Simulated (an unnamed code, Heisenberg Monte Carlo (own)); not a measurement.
**Cr2O3 (Eskolaite): the spin model worked by hand**

Given the computed couplings of Cr2O3 (Eskolaite), work out by hand what they imply, and check the program's own numbers.

Method: PBEsol with U = 3.5 eV on Cr d; plane-wave spin-polarised DFT, collinear, default PAW files, exchange couplings from one run's states, in the unnamed code.

The experiments to compare with:

“Light-induced electronic polarization in antiferromagnetic Cr2O3” (2023, arxiv:2307.11956) quotes from earlier work for Cr2O3 (single crystal grown by laser diode heated floating zone): ordering temperature (Neel temperature, above which electric dipole SHG vanishes) about 307 K [known transition temperature quoted without a source and used to estimate pump heating …].

In doubt: warnings of the run leave room for a lower electronic state (unnamed code), so energies may not be the lowest and differences between runs may mislead; couplings from runs with rigid moments are approximate, which bears on exchange couplings and what follows from them.

## (1) The starting structure

The structure is trigonal, space group R-3c (No. 167). Conventional cell: a = 4.957 Å, b = 4.957 Å, c = 13.592 Å, α = 90.00°, β = 90.00°, γ = 120.00°. Nearest to Cr lie 6 O at 1.96 to 2.01 Å. O has 4 Cr at 1.96 to 2.01 Å nearest. Farther neighbours and most contacts between anions are not listed.

## (2) The couplings

Input file input.yaml:

```yaml
crystal:
  lattice:
    - [2.4785, 1.4309626422, 4.5307666667]
    - [-2.4785, 1.4309626422, 4.5307666667]
    - [0.0, -2.8619252844, 4.5307666667]
  atoms:
    - { symbol: Cr, position: [0.34748, 0.34748, 0.34748], spin: 2.4 }
    - { symbol: Cr, position: [0.15252, 0.15252, 0.15252], spin: -2.4 }
    - { symbol: Cr, position: [0.65252, 0.65252, 0.65252], spin: -2.4 }
    - { symbol: Cr, position: [0.84748, 0.84748, 0.84748], spin: 2.4 }
    - { symbol: O, position: [0.5558, 0.9442, 0.25] }
    - { symbol: O, position: [0.25, 0.5558, 0.9442] }
    - { symbol: O, position: [0.9442, 0.25, 0.5558] }
    - { symbol: O, position: [0.4442, 0.0558, 0.75] }
    - { symbol: O, position: [0.75, 0.4442, 0.0558] }
    - { symbol: O, position: [0.0558, 0.75, 0.4442] }
magnetization:
  spin_polarized: true
kpoints:
  mp_grid: { grid: [8, 8, 8] }
  band_path:
    path:
      - [0.0, 0.0, 0.0]
      - [-0.5, -0.5, -0.5]
      - [-0.5, -0.2331667117, -0.7668332883]
      - [-0.2331667117, 0.2331667117, -0.5]
      - [0.0, 0.0, -0.5]
      - [0.0, 0.0, 0.0]
      - [0.0, 0.3665833558, -0.3665833558]
    npoints: 11
hamiltonian:
  xc: pbesol
  hubbard:
    sites: [{ species: Cr, l: d, u_eff: 3.5, starting_ns: occupation_matrices }]
    projectors: ortho-atomic
scf:
  occupations: { method: fermi_dirac, width: 0.02 }
  lower_state_search: "off"
output:
  write_bands: true
  eigenstates:
    nscf_kmesh: { grid: [8, 8, 8] }
    top_band: c92
    exchange_couplings: { magnetic: [{ species: Cr }] }
checkpoint:
  read: ground.run
```

Command:

```sh
$ dft run input.yaml --threads 8 --pin off --max-ram 15360MiB --backend cpu --events-out ev --progress --plain --runs-dir out
```

Numbers of over 12 decimals in the logs are rounded to 6 here.

Log:

```text
[...]
k-point 1 ↑: bands = [... 42 lower, 10.3794, 10.8633, 10.9468, 11.0297, 14.1887, 14.2537, 15.3895, 15.4226, ... 11 higher]
  k-point 2 ↑: bands = [... 42 lower, 10.3465, 10.7616, 10.9865, 11.1320, 14.2264, 14.4188, 15.2810, 15.3112, ... 11 higher]
  k-point 64 ↓: bands = [... 42 lower, 10.6437, 10.6437, 10.6437, 10.6437, 14.5973, 14.5973, 14.5973, 14.5973, ... 11 higher]
Occupation matrices written to <dir>
[key lines of the parts left out:]
SCF converged after 12 iterations
Magnetization: 0.0000 μB (46.0000 up, 46.0000 down)
Free energy (F): -16758.104302 eV
Fermi energy:    12.607695 eV
```

The job ended after 26 min (8 threads of Arm Neoverse V2, shared host; peak memory 4 GiB).

This run about the antiferromagnetic state, at constrained moments, gave the couplings below. The convention is E = −Σ J_ij e_i·e_j over ordered pairs of unit vectors, so every pair counts twice and J > 0 favours parallel moments. The Cr atoms that carry the moments see the same couplings, so one of them stands for all; s is +1 for neighbours whose moment is parallel in this state and −1 for opposed ones.

```
distance (Å)  neighbours z   s  J (meV)
        2.65             1  -1    -5.83
        2.89             3  -1     -5.4
        3.42             3  -1     2.95
        3.65             6  +1     3.36
        4.15             1  -1    0.107
        4.96             6  +1  -0.0528
        5.36             6  +1   0.0733
        5.62             6  -1  -0.0215
        5.69             3  -1  -0.0791
        5.74             3  -1  -0.0172
        6.02             3  -1  -0.0273
        6.16             6  +1  0.00102
        6.46             3  -1   -0.387
        6.46             3  -1  -0.0232
```

Shells beyond 6.46 Å are left out: from this cut on the running sum stays, over the next shells, within 2.5 % of the sum out to 7.9 Å, so closeness to the program's value is partly built in; the exercise shows the formula.

## (3) Mean-field temperature

Replace the neighbours of one spin by their thermal mean, ⟨e_j⟩ = s_j m ẑ. Since each pair enters the energy twice, the spin feels E = −h e_z with h = 2 J₀ m and J₀ = Σ z s J. A classical unit vector in this field has m = L(h/k_BT), and the Langevin function starts as L(x) ≈ x/3. A solution with m ≠ 0 first appears where 2 J₀/(3 k_BT) = 1.

| distance (Å) | z × s × J | term (meV) | running J₀ (meV) | 2 J₀/3k_B (K) |
| --- | --- | --- | --- | --- |
| 2.65 | 1 × (-1) × (-5.83) | 5.83 | 5.83 | 45.1 |
| 2.89 | 3 × (-1) × (-5.4) | 16.2 | 22.0 | 170 |
| 3.42 | 3 × (-1) × (2.95) | -8.85 | 13.2 | 102 |
| 3.65 | 6 × (+1) × (3.36) | 20.2 | 33.3 | 258 |
| 4.15 | 1 × (-1) × (0.107) | -0.107 | 33.2 | 257 |
| 4.96 | 6 × (+1) × (-0.0528) | -0.317 | 32.9 | 255 |
| 5.36 | 6 × (+1) × (0.0733) | 0.440 | 33.4 | 258 |
| 5.62 | 6 × (-1) × (-0.0215) | 0.129 | 33.5 | 259 |
| 5.69 | 3 × (-1) × (-0.0791) | 0.237 | 33.7 | 261 |
| 5.74 | 3 × (-1) × (-0.0172) | 0.0516 | 33.8 | 261 |
| 6.02 | 3 × (-1) × (-0.0273) | 0.0819 | 33.9 | 262 |
| 6.16 | 6 × (+1) × (0.00102) | 0.00612 | 33.9 | 262 |
| 6.46 | 3 × (-1) × (-0.387) | 1.16 | 35.0 | 271 |
| 6.46 | 3 × (-1) × (-0.0232) | 0.0696 | 35.1 | 271 |

With k_B = 0.08617 meV/K: T = 2 × 35.09 / (3 × 0.08617) = 271 K. The program, summing all shells, gives 270 K.

## (4) Energies of other orders

The energy of a collinear order is −Σ z s J a spin, with the signs s of that order. Summed by program over every pair out to 7.9 Å, against the free energies of self-consistent runs at a smearing of 0.02 eV (meV a magnetic atom, above «antiferro +−−+»; q in fractions of the reciprocal vectors of the smallest cell):

| typed order | from the couplings | self-consistent | largest moment (μB) |
| --- | --- | --- | --- |
| antiferro ++−− | 34.7 | 33.5 | 2.40 |
| ferro ++++ | 29.6 | 35.0 | 2.48 |
| antiferro q=(0,1/2,1/2) +−−+−++− | 39.0 | 37.5 | 2.41 |
| antiferro q=(0,0,1/2) +−+−+−+− | 37.2 | 39.6 | 2.43 |

## (5) Summary of results

```yaml
j0_from_the_table: 35.1 meV
mean_field_temperature_by_hand: 271 K
mean_field_temperature_of_the_program: 270 K
```

In words: The table gives J₀ = 35.1 meV and a mean-field temperature of 271 K, 0.47 % from the program's value. Summed by distance, the neighbours at 3.65 Å support the order most, with 20.2 meV. The negative terms, 3 of 14, work against the order and lower J₀ by 9.27 meV together. The couplings miss the energies of the other orders by up to 15 %; leaving out the last 1 Å of pairs moves the sums by up to 0.374 meV. Fluctuations lower the estimate: 176 K by Tyablikov, 179 K by Monte Carlo (own code), smoothed heat-capacity peak and 194 K by its susceptibility peak, against 270 K in mean field. Possible causes of the miss against experiment: the U used is a customary value (see the range over U); classical spins order lower than quantum ones.

**Limits.** The temperatures are classical; the common factor (S+1)/S = 1.7 would raise each of them, so which level comes nearest to experiment can rest on a cancellation. On simple test lattices, Monte Carlo cells of this size put the heat-capacity peak about 5 % under the transition. In sibling runs with other settings (the kind of rotation, the Hubbard U, the functional and Hund's J; 7 of 7 at rigid moments) the mean-field temperature, where this order stays the lowest by its couplings, runs from 186 to 502 K. This exercise is set only for crystals whose listed pairs give the program's mean-field value within 4 %, so that agreement is no test of the method. Temperatures are for classical spins of fixed length. The cell is a database entry; whether it is the phase that this substance takes at low temperature was not checked, so the results belong to this structure alone. The program's own search for lower states was off in the run that this rests on.

Calculation against experiment:

```
                quantity  measured  mean field, by hand      Tyablikov  Monte Carlo (own code), smoothed heat-capacity peak  its susceptibility peak
ordering temperature (K)       307        271 (-11.6 %)  176 (-42.6 %)                                        179 (-41.8 %)            194 (-36.9 %)
```

Measured values from arxiv:2307.11956 (2023).

Verdict: For the ordering temperature, of the levels listed nearest comes mean field, by hand (-11.6 %) and farthest Tyablikov (-42.6 %). No cell relaxation is part of this session.

[Logs and program files are shortened in this print: banners, set-up blocks, solver, clock and traceback lines can be left out without a mark of their own.]

[Logs are printed without paths, hosts, clocks, repeated set-up lines and the standing remarks that a program may print on its own settings, such as how far it seeks lower states.]

[Hosts, paths, dates, database ids (printed as entryN), source tags and the programs' standing remarks are cut or masked in the printed files.]

[Where a cell is said to come from a database of computed structures, the database is the Materials Project.]
